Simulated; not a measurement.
# Band extrema and thermoelectric coefficients of MgS

Wanted: the gap, valleys, effective masses and constant-relaxation-time transport of MgS.

Method: DFT PBEsol, scalar-relativistic, plane waves, norm-conserving pseudopotentials.

## Step 1: The starting structure

Symmetry: F-43m, No. 216, cubic system. The conventional cell has a = 5.666 Å, b = 5.666 Å, c = 5.666 Å, α = 90.00°, β = 90.00°, γ = 90.00°. Mg has 4 S at 2.45 Å nearest. S has 4 Mg at 2.45 Å nearest. Farther neighbours and most contacts between anions are not listed.

## Step 2: A first look on a coarse mesh

A coarse mesh with broad smearing shows cheaply whether there is a gap and how far the cell is from rest. The later settings follow from it.

input.yaml reads:

```yaml
crystal:
  lattice:
    - [0.0, 2.83312, 2.83312]
    - [2.83312, 0.0, 2.83312]
    - [2.83312, 2.83312, 0.0]
  atoms:
    - { symbol: Mg, position: [0.0, 0.0, 0.0] }
    - { symbol: S, position: [0.25, 0.25, 0.25] }
kpoints:
  mp_grid: { grid: [6, 6, 6] }
hamiltonian:
  xc: pbesol
  pseudopotentials: { kind: nc }
scf:
  occupations: { method: gaussian, width: 0.1 }
output:
  forces: true
  stress: true
  eigenvalues: true
```

The run is started by

```console
> dft run input.yaml --threads 4 --pin off --max-ram 9216MiB --backend cpu --events-out ev --progress --plain --runs-dir out
```

Numbers of over 12 decimals in the logs are rounded to 6 here.

The log of the run:

```text
Engine: dft, x86_64-unknown-linux-gnu
Pseudopotentials: kind: nc
Pseudopotential: Mg, nc, valence charge 10, recommended cutoff 1142.878222 eV (normal), Mg.nc.paw (PseudoDojo's, or run here from an input of PseudoDojo's)
Pseudopotential: S, nc, valence charge 6, recommended cutoff 707.496042 eV (normal), S.nc.paw (PseudoDojo's, or run here from an input of PseudoDojo's)
Functional definition: PBEsol
  exchange = pbesol_x
  correlation = pbesol_c
Crystal: 2 atoms, lattice volume = 45.480 Å³
Basis set: ecut = 1142.878222 eV, 3943 PW (Γ), exchange–correlation on 90×90×90 points (8 copies of the dense FFT grid, shifted against one another)
Bands: 12, of which v1, the nominal top of the filled ones, is band 8 counted from 1 (7 counted from 0)
Symmetry: 24 space group operations
Space group: F-43m (ITA 216), of the structure as read, at distance tolerance 3.6e-5 Å
k-points: 16 of 216 (time reversal used)
Non-local potential: Mg, projectors of the file, l = 0: 2, l = 1: 2
Non-local potential: S, projectors of the file, l = 0: 2, l = 1: 2, l = 2: 2
Initial density: superposition of atomic densities (chi_scale 0.1, normalization cell, long waves kept (reshape's long-wave potential 0.00 eV rms))
Initial wavefunctions: pseudopotential atomic-orbital guess
Functional: x = pbesol(κ = 0.804, μ = 0.123457), c = pbesol(β = 0.046)
SCF iter   1: F=—  HF=-1916.583499 eV  |F-HF|=—  |Δ(HF+E_count)|=         —  Δρ=4.33e-2  dr2=6.26e-1  ethr=3.10e-3  ⟨swp⟩=6.0  Hψ=1357  notcnv=0
preconditioner: auto → none  [insulator: Δε(μ)=3.440 eV  Ē_g=11.187 eV  σ=0.100 eV  W_gap=1.00  n_scr=14 (ndim 8)  ℏωp=15.6 eV  f_vac=0.000  D(μ)=0.00/eV (n_scr^D=0)  ε∞_Penn≈2.9]
SCF iter   2: F=—  HF=-1916.387353 eV  |F-HF|=—  |Δ(HF+E_count)|=   1.96e-1  Δρ=1.57e-2  dr2=6.99e-2  ethr=3.10e-3  ⟨swp⟩=3.1  Hψ=513  notcnv=0
SCF iter   3: F=—  HF=-1916.379842 eV  |F-HF|=—  |Δ(HF+E_count)|=   7.51e-3  Δρ=4.55e-3  dr2=6.77e-3  ethr=4.37e-4  ⟨swp⟩=3.0  Hψ=384  notcnv=0
SCF iter   4: F=—  HF=-1916.379971 eV  |F-HF|=—  |Δ(HF+E_count)|=   1.30e-4  Δρ=1.21e-3  dr2=2.71e-4  ethr=4.23e-5  ⟨swp⟩=2.0  Hψ=238  notcnv=0
SCF iter   5: F=—  HF=-1916.380113 eV  |F-HF|=—  |Δ(HF+E_count)|=   1.42e-4  Δρ=8.96e-5  dr2=1.72e-6  ethr=1.69e-6  ⟨swp⟩=2.3  Hψ=241  notcnv=0
SCF iter   6: F=—  HF=-1916.379918 eV  |F-HF|=—  |Δ(HF+E_count)|=   1.95e-4  Δρ=1.18e-5  dr2=2.57e-8  ethr=6.25e-10  ⟨swp⟩=8.8  Hψ=1203  notcnv=0
SCF iter   7: F=-1916.379918 eV  HF=-1916.379918 eV  |F-HF|=3.73e-11  |Δ(HF+E_count)|=   3.97e-8  Δρ=1.02e-6  dr2=3.17e-10  ethr=1.61e-10  ⟨swp⟩=3.0  Hψ=697  notcnv=0
SCF 1 converged in 7 iterations: F = -1916.379918 eV  dr2 = 3.17e-10
SCF converged after 7 iterations
Free energy (F): -1916.379918 eV
Harris-Foulkes:  -1916.379918 eV  (|F-HF|=3.73e-11)
Internal energy: -1916.379918 eV  (E = F + TS)
E sigma→0 (E₀):  -1916.379918 eV
Fermi energy:    4.672790 eV
--- Per-component energies (eV) ---
  E_band       = -370.572761
  E_kinetic    = 1028.429730
  E_local      = -1972.987541  (includes V_loc(G=0)·N_el)
  E_nonlocal   = -451.695418
  E_hartree    = 693.205724
  E_xc         = -298.750250
  E_vxc        = -360.730857  (∫ρ·V_xc dr)
  E_ewald      = -914.582163
  E_smearing   = -0.000000  (= −TS)
  E_closure    = 0.000000  (closes the sum)
  Σ components = -1916.379918   (vs F -1916.379918, Δ=0.00e0)
--- Forces (eV/Å), atoms counted from 1 ---
  atom   1  Mg     0.00000000    -0.00000000     0.00000000
  atom   2  S     -0.00000000     0.00000000     0.00000000
  max |Σ_I F_I| component: 2.64e-16 eV/Å
--- Stress (GPa, compression-positive) ---
       -0.405450       0.000000      -0.000000
       -0.000000      -0.405450       0.000000
       -0.000000       0.000000      -0.405450
  P = ⅓ Tr σ = -0.4054 GPa (-4.054 kbar)
--- Band table (eV; the first three rows and the last of 16) ---
  k-point 0: bands = [... 4 lower, -8.2322, 3.0332, 3.0332, 3.0332, 6.3091, 10.8635, 10.8635, 10.8635]
  k-point 1: bands = [... 4 lower, -8.0785, 1.9385, 2.9424, 2.9424, 7.3284, 10.6074, 11.1162, 11.1162]
  k-point 2: bands = [... 4 lower, -7.7348, 0.4717, 2.7778, 2.7778, 8.0279, 10.8394, 10.8394, 11.0421]
  k-point 15: bands = [... 4 lower, -7.3091, 0.4970, 1.4529, 1.7501, 7.8580, 9.7673, 12.2819, 12.3038]
```

It took 4 s on 4 threads of Intel Xeon at 2.50GHz (Skylake/Cascade Lake), shared host; peak memory 0.4 GiB; 6.9 s of CPU time.

The column dr2 measures how far the density is from self-consistency, as an energy; F and HF (Harris–Foulkes) agree once it is small.

This step gave:

* free energy: -1916.3799 eV
* pressure: -0.4054 GPa
* energy per atom: -958.1900 eV
* volume per atom: 22.74 Å³/atom
* VBM k: 0, 0, 0
* CBM k: 0, 0, 0
* gap on the ground-state mesh: 3.276 eV
* direct gap on the ground-state mesh: 3.276 eV

The cell starts near rest (-0.4 GPa), and the mesh shows a gap of 3.28 eV.

## Step 3: Relaxing the structure

Gaps and masses hang on the geometry, which is therefore relaxed at this level first.

input.yaml, the sections that differ from step 2:

```yaml
kpoints:
  mp_grid: { grid: [8, 8, 8] }
scf:
  occupations: { method: gaussian, width: 0.02 }
relax:
  adjacent_minimum: "off"
  f_tol: 0.005
  max_steps: 80
  cell: { stress_tol: 0.05 }
# crystal, hamiltonian, output: as in step 2
```

The log of the run:

```text
[...]
Crystal: 2 atoms, lattice volume = 45.480 Å³
Basis set: ecut = 1142.878222 eV, 3943 PW (Γ), exchange–correlation on 90×90×90 points (8 copies of the dense FFT grid, shifted against one another)
Bands: 12, of which v1, the nominal top of the filled ones, is band 8 counted from 1 (7 counted from 0)
Symmetry: 24 space group operations
[...]
k-points: 29 of 512 (time reversal used)
[...]
SCF iter   1: F=—  HF=-1916.583872 eV  |F-HF|=—  |Δ(HF+E_count)|=         —  Δρ=4.33e-2  dr2=6.26e-1  ethr=3.10e-3  ⟨swp⟩=6.6  Hψ=2545  notcnv=0
[...]
SCF iter   7: F=-1916.380500 eV  HF=-1916.380500 eV  |F-HF|=7.84e-11  |Δ(HF+E_count)|=   4.62e-8  Δρ=9.38e-7  dr2=2.16e-10  ethr=1.63e-10  ⟨swp⟩=3.0  Hψ=1242  notcnv=0
SCF 1 converged in 7 iterations: F = -1916.380500 eV  dr2 = 2.16e-10
relax step   1: F+E_penalty+E_count = -1916.38049991 eV  Δ(F+E_penalty+E_count) = +0.000e0 eV  max|allowed force component| = 1.688e-16 eV/Å  Δτ_max = 0.0000 Å  P = -0.409 GPa  Ω = 45.480 Å³  (7 SCF iters, dr2 threshold 1.00e-7 eV, accepted)
Crystal: 2 atoms, lattice volume = 45.258 Å³
[...]
iter 1 solved again at ethr=2.72e-7 eV; its pass at ethr=3.10e-3 eV (dr2=4.35e-5 eV) is discarded
[...]
SCF iter   4: F=-1916.380897 eV  HF=-1916.380897 eV  |F-HF|=5.76e-9  |Δ(HF+E_count)|=  6.55e-11  Δρ=6.34e-6  dr2=9.32e-9  ethr=1.25e-9  ⟨swp⟩=5.9  Hψ=1473  notcnv=0
SCF 2 converged in 4 iterations: F = -1916.380897 eV  dr2 = 9.32e-9
relax step   2: F+E_penalty+E_count = -1916.38089681 eV  Δ(F+E_penalty+E_count) = -3.969e-4 eV  max|allowed force component| = 5.898e-17 eV/Å  Δτ_max = 0.0000 Å  P = -0.129 GPa  Ω = 45.258 Å³  energy of the carried Pulay correction = +2.149e-5 eV  (4 SCF iters, dr2 threshold 2.00e-7 eV, accepted)
Crystal: 2 atoms, lattice volume = 45.155 Å³
Basis set: ecut = 1142.878222 eV, 3839 PW (Γ), exchange–correlation on 90×90×90 points (8 copies of the dense FFT grid, shifted against one another)
[...]
SCF iter   4: F=-1916.380948 eV  HF=-1916.380948 eV  |F-HF|=1.26e-9  |Δ(HF+E_count)|=   3.21e-9  Δρ=2.75e-6  dr2=1.97e-9  ethr=2.62e-10  ⟨swp⟩=5.1  Hψ=1169  notcnv=0
SCF 3 converged in 4 iterations: F = -1916.380948 eV  dr2 = 1.97e-9
relax step   3: F+E_penalty+E_count = -1916.38094776 eV  Δ(F+E_penalty+E_count) = -5.095e-5 eV  max|allowed force component| = 1.324e-16 eV/Å  Δτ_max = 0.0000 Å  P = +0.001 GPa  Ω = 45.155 Å³  energy of the carried Pulay correction = +3.139e-5 eV  (4 SCF iters, dr2 threshold 4.19e-8 eV, accepted)
[...]
SCF iter   1: F=—  HF=-1916.380998 eV  |F-HF|=—  |Δ(HF+E_count)|=         —  Δρ=9.35e-6  dr2=6.29e-9  ethr=4.89e-7  ⟨swp⟩=3.7  Hψ=3580  notcnv=0
eigensolver tolerance schedule: the retry pair's looser diagonalisation over-reported the residual by 12435.27 of it (diagonalisation noise at an unbounded share of the residual, at the tolerance the schedule requests for it); recorded, not acted on — ethr = c·dr2/N_el stays at c = 1.0e-1
SCF iter   2: F=—  HF=-1916.380918 eV  |F-HF|=—  |Δ(HF+E_count)|=   8.02e-5  Δρ=5.85e-6  dr2=3.26e-9  ethr=3.93e-11  ⟨swp⟩=3.4  Hψ=766  notcnv=0
[...]
SCF iter   5: F=-1916.380918 eV  HF=-1916.380918 eV  |F-HF|=6.82e-12  |Δ(HF+E_count)|=  1.55e-11  Δρ=2.63e-7  dr2=1.04e-11  ethr=1.00e-12  ⟨swp⟩=6.2  Hψ=1447  notcnv=0
SCF 4 converged in 5 iterations: F = -1916.380918 eV  dr2 = 1.04e-11
relax step   4: F+E_penalty+E_count = -1916.38091765 eV  Δ(F+E_penalty+E_count) = +3.011e-5 eV  max|allowed force component| = 1.388e-16 eV/Å  Δτ_max = 0.0000 Å  P = -0.002 GPa  Ω = 45.155 Å³  stress off target by 1.54e-3 GPa  SCF on the basis re-selected at this cell (its energy is not comparable with the rows above)  (5 SCF iters)
basis re-selected at this cell: Δ(F+E_penalty+E_count) = +3.011e-5 eV, ΔP = -0.003 GPa vs the last step (what re-selecting the basis moved, of the pressure what is left beyond the Pulay correction that the steps carried, after the strain that the cell walked since its last selection, with what the two solves' SCF thresholds leave and, on support functions, any second-order correction that the steps lacked; it is no m [...]
SCF converged after 5 iterations
Free energy (F): -1916.380918 eV
[...]
Internal energy: -1916.380918 eV  (E = F + TS)
E sigma→0 (E₀):  -1916.380918 eV
Fermi energy:    4.747264 eV
[...]
--- Stress (GPa, compression-positive) ---
       -0.001543      -0.000000      -0.000000
       -0.000000      -0.001543       0.000000
       -0.000000      -0.000000      -0.001543
  P = ⅓ Tr σ = -0.0015 GPa (-0.015 kbar)
--- Band table (eV; the first three rows and the last of 29) ---
  k-point 0: bands = [... 4 lower, -8.1976, 3.0918, 3.0918, 3.0918, 6.4026, 10.9402, 10.9402, 10.9402]
  k-point 1: bands = [... 4 lower, -8.1076, 2.3875, 3.0374, 3.0374, 7.0791, 10.7509, 11.1189, 11.1189]
  k-point 2: bands = [... 4 lower, -7.8742, 1.1918, 2.9148, 2.9148, 7.9414, 10.7772, 11.1532, 11.1532]
  k-point 28: bands = [... 4 lower, -7.2575, 0.7579, 1.2098, 1.7258, 8.4805, 10.9771, 11.1500, 11.5151]
--- Relaxed structure (3 steps of the walk, 3 accepted, 1 SCFs on fresh bases) ---
  F+E_penalty+E_count = -1916.38091765 eV   max|allowed force component| = 1.388e-16 eV/Å   (the final SCF, on the basis selected at the relaxed cell)
  cell:  # Å, volume = 45.1553 Å³
    - [0, 2.826352, 2.826352]
    - [2.826352, 0, 2.826352]
    - [2.826352, 2.826352, 0]
  atoms:
    - { symbol: Mg, position: [0, 0, 0] }
    - { symbol: S, position: [0.25, 0.25, 0.25] }
```

The job ended after 23 s (4 threads; peak memory 0.49 GiB; 54 s of CPU time).

The steps of the relaxation:

| step | energy less that of the first step (eV) | largest force component (eV/Å) | pressure (GPa) | volume (Å³) |
| --- | --- | --- | --- | --- |
| 1 | 0.0000 | 0.0000 | -0.41 | 45.48 |
| 2 | -0.0004 | 0.0000 | -0.13 | 45.26 |
| 3 | -0.0004 | 0.0000 | 0.00 | 45.16 |
| 4* | -0.0004 | 0.0000 | 0.00 | 45.16 |

Relaxation steps marked * repeat the geometry before them on a plane-wave basis chosen anew for their cell, so energy and pressure can jump there.

Forces are held to the 24 operations that the run works with; a distortion that breaks them can't arise in this run.

| conventional cell, symmetrised | before | after | change |
| --- | --- | --- | --- |
| a (Å) | 5.666 | 5.653 | -0.2 % |
| b (Å) | 5.666 | 5.653 | -0.2 % |
| c (Å) | 5.666 | 5.653 | -0.2 % |
| volume (Å³/atom) | 22.74 | 22.58 | -0.7 % |

Final coordinates:

```xyz
2
Lattice="0.0000 2.8264 2.8264 2.8264 0.0000 2.8264 2.8264 2.8264 0.0000" Properties=species:S:1:pos:R:3 pbc="T T T"
Mg    0.0000    0.0000    0.0000
S     1.4132    1.4132    1.4132
```

Numbers from this step:

* free energy: -1916.3809 eV
* pressure: -0.001543 GPa
* energy per atom: -958.1905 eV
* volume per atom: 22.58 Å³/atom
* gap on the ground-state mesh: 3.311 eV
* direct gap on the ground-state mesh: 3.311 eV

The relaxation ends with a pressure of 0.00 GPa.

## Step 4: Tight relaxation

The runs that follow take small differences, which need a base closer to rest than an ordinary relaxation gives.

input.yaml, the sections that differ from step 3:

```yaml
crystal:
  lattice:
    - [0.0, 2.8263521847, 2.8263521847]
    - [2.8263521847, 0.0, 2.8263521847]
    - [2.8263521847, 2.8263521847, 0.0]
  atoms:
    - { symbol: Mg, position: [0.0, 0.0, 0.0] }
    - { symbol: S, position: [0.25, 0.25, 0.25] }
scf:
  occupations: { method: fixed }
relax:
  adjacent_minimum: "off"
  f_tol: 0.001
  max_steps: 60
  cell: { stress_tol: 0.01 }
# kpoints, hamiltonian, output: as in step 3
```

The log of the run:

```text
[...]
Crystal: 2 atoms, lattice volume = 45.155 Å³
Basis set: ecut = 1142.878222 eV, 3839 PW (Γ), exchange–correlation on 90×90×90 points (8 copies of the dense FFT grid, shifted against one another)
Bands: 12, of which v1, the nominal top of the filled ones, is band 8 counted from 1 (7 counted from 0)
Symmetry: 24 space group operations
[...]
k-point 28: bands = [... 4 lower, -7.2575, 0.7579, 1.2098, 1.7258, 8.4805, 10.9771, 11.1500, 11.5151]
--- Relaxed structure (1 steps of the walk, 1 accepted, 1 SCFs on fresh bases) ---
[...]
cell:  # Å, volume = 45.1553 Å³
    - [0.0, 2.8263521847, 2.8263521847]
    - [2.8263521847, 0.0, 2.8263521847]
    - [2.8263521847, 2.8263521847, 0.0]
  atoms:
    - { symbol: Mg, position: [0.0, 0.0, 0.0] }
    - { symbol: S, position: [0.25, 0.25, 0.25] }
[key lines of the parts left out:]
SCF converged after 6 iterations
Free energy (F): -1916.380918 eV
Fermi energy:    3.091774 eV
P = ⅓ Tr σ = -0.0015 GPa (-0.015 kbar)
```

The job ended after 12 s (4 threads; peak memory 0.48 GiB).

Little changed from the start: no atom moved by 0.005 Å and no cell edge by 0.1 %.

This step gave:

```yaml
pressure: -0.001547 GPa
```

## Step 5: Band mesh and path

A mesh of 16×16×16 points at fixed density shows where the extrema lie and feeds the interpolation.

input.yaml, the sections that differ from step 4:

```yaml
kpoints:
  mp_grid: { grid: [8, 8, 8] }
  band_path:
    path:
      - [[0.0, 0.0, 0.0], [-0.5, -0.5, 0.0], [-0.375, -0.375, 0.25]]
      - [[-0.375, 0.0, 0.375], [0.0, 0.0, 0.0], [0.0, 0.0, 0.5], [-0.5, -0.25, 0.25], [-0.5, -0.5, 0.0]]
    npoints: 8
scf:
  occupations: { method: gaussian, width: 0.01 }
  n_extra_bands: 8
output:
  eigenvalues: true
  boltztrap: { nscf_kmesh: [16, 16, 16] }
checkpoint:
  read: start.run
  write: ck
  compress: false
  write_wavefunctions: false
  write_every: 100000
# crystal, hamiltonian: as in step 4
# relax: removed
```

The log of the run:

```text
Warning: checkpoint.read: basis.xc_grid differs: saved 2, current 1 (points along each axis for each point of the dense box; where the key is left out runs that use forces, runs that use the stress, dielectric runs by a finite field, finite-displacement phonons, runs of phonons.displacement_patterns under a GGA or a meta-GGA, phonons by method: dfpt, dielectric runs by the response, runs on support functions, runs on [...]
[...]
Crystal: 2 atoms, lattice volume = 45.155 Å³
Basis set: ecut = 1142.878222 eV, 3839 PW (Γ)
Bands: 16, of which v1, the nominal top of the filled ones, is band 8 counted from 1 (7 counted from 0)
Symmetry: 24 space group operations
[...]
k-points: 29 of 512 (time reversal used)
[...]
SCF iter   2: F=-1916.381054 eV  HF=-1916.381054 eV  |F-HF|=1.41e-10  |Δ(HF+E_count)|=   5.49e-8  Δρ=1.67e-6  dr2=2.13e-10  ethr=4.02e-12  ⟨swp⟩=6.3  Hψ=1814  notcnv=0
SCF 1 converged in 2 iterations: F = -1916.381054 eV  dr2 = 2.13e-10
NSCF: frozen V_eff on 50 k-points
[...]
SCF converged after 2 iterations
Free energy (F): -1916.381054 eV
[...]
Internal energy: -1916.381054 eV  (E = F + TS)
E sigma→0 (E₀):  -1916.381054 eV
Fermi energy:    4.747214 eV
[...]
--- Band table (eV; the first three rows and the last of 29) ---
  k-point 0: bands = [... 4 lower, -8.1976, 3.0918, 3.0918, 3.0918, 6.4026, 10.9402, 10.9402, 10.9402, ... 4 higher]
  k-point 1: bands = [... 4 lower, -8.1076, 2.3875, 3.0374, 3.0374, 7.0791, 10.7509, 11.1189, 11.1189, ... 4 higher]
  k-point 2: bands = [... 4 lower, -7.8742, 1.1918, 2.9148, 2.9148, 7.9414, 10.7772, 11.1532, 11.1532, ... 4 higher]
  k-point 28: bands = [... 4 lower, -7.2575, 0.7579, 1.2098, 1.7258, 8.4805, 10.9771, 11.1500, 11.5151, ... 4 higher]
```

Run time: 21 s. Hardware: 4 threads; peak memory 0.51 GiB.

Numbers from this step:

```yaml
free_energy: -1916.3811 eV
```

The electronic bands at the labelled points (eV, zero at the Fermi level of the run; v1 is the highest filled band, c1 the lowest empty one):

| point | v3 | v2 | v1 | c1 | c2 | c3 | c4 |
| --- | --- | --- | --- | --- | --- | --- | --- |
| Γ | -1.66 | -1.66 | -1.66 | 1.66 | 6.19 | 6.19 | 6.19 |
| halfway | -3.44 | -2.24 | -2.24 | 3.36 | 4.77 | 6.64 | 7.73 |
| X | -4.52 | -2.71 | -2.71 | 2.05 | 3.89 | 9.41 | 10.55 |
| halfway | -4.43 | -3.02 | -2.65 | 2.38 | 4.27 | 8.84 | 9.62 |
| U | -4.18 | -3.58 | -2.49 | 3.02 | 5.23 | 7.83 | 8.41 |
| jump to K | -4.18 | -3.58 | -2.49 | 3.02 | 5.23 | 7.83 | 8.41 |
| halfway | -3.73 | -2.53 | -1.82 | 4.07 | 5.51 | 5.98 | 6.81 |
| Γ | -1.66 | -1.66 | -1.66 | 1.66 | 6.19 | 6.19 | 6.19 |
| halfway | -3.56 | -1.83 | -1.83 | 3.19 | 6.03 | 6.41 | 6.41 |
| L | -4.86 | -1.99 | -1.99 | 3.35 | 5.87 | 5.87 | 6.79 |
| halfway | -4.49 | -2.98 | -2.32 | 4.27 | 4.72 | 7.00 | 7.10 |
| W | -3.99 | -3.54 | -3.02 | 3.73 | 6.23 | 6.40 | 6.77 |
| halfway | -4.34 | -3.05 | -2.88 | 2.74 | 4.60 | 8.29 | 8.42 |
| X | -4.52 | -2.71 | -2.71 | 2.05 | 3.89 | 9.41 | 10.55 |

The electronic bands as a text plot (rows in eV, shown from -4.9 to 6.2 only):

```
    6.0 |++                   +++  ++++++++++  ++++++    + +
    5.5 |  ++              +++  +++               ++    +   +
    5.0 |    +           ++   ++                    +  +
    4.6 |     ++++      +     ++                     ++      +
    4.1 |         +++ ++    ++  +                    +++      +++
    3.7 |            +     +                      +++   ++++
    3.2 |    +++++        +      ++         ++++++          +
    2.7 |  ++     +     ++         ++      +                 +
    2.3 |          +++++                 ++                   +++
    1.8 |++                          ++++
    1.4 |
    0.9 |
    0.4 |
    0.0 |
   -0.5 |
   -0.9 |
   -1.4 |
   -1.9 |*****                ***********************
   -2.3 |  ** ****       *****  *****    **         ****
   -2.8 |    *    *******     **           *         ** ** ******
   -3.2 |     **       ***  **   **                    *  * **
   -3.7 |       **        **    *           *           ****
   -4.2 |         *     ********             **        *******
   -4.6 |          *****                       ********       ***
         Γ           X  U|K            Γ         L        W     X
```

On this path the gap is direct, 3.31 eV, with the valence top at Γ and the conduction bottom at Γ.

[end of part 1 of 2]

[Launcher and loader lines and one remark on files are left out of these logs.]

[Logs are printed without paths, hosts, clocks, repeated set-up lines and the standing remarks that a program may print on its own settings, such as how far it seeks lower states.]

[Hosts, paths, dates, database ids (printed as entryN), source tags and the programs' standing remarks are cut or masked in the printed files.]
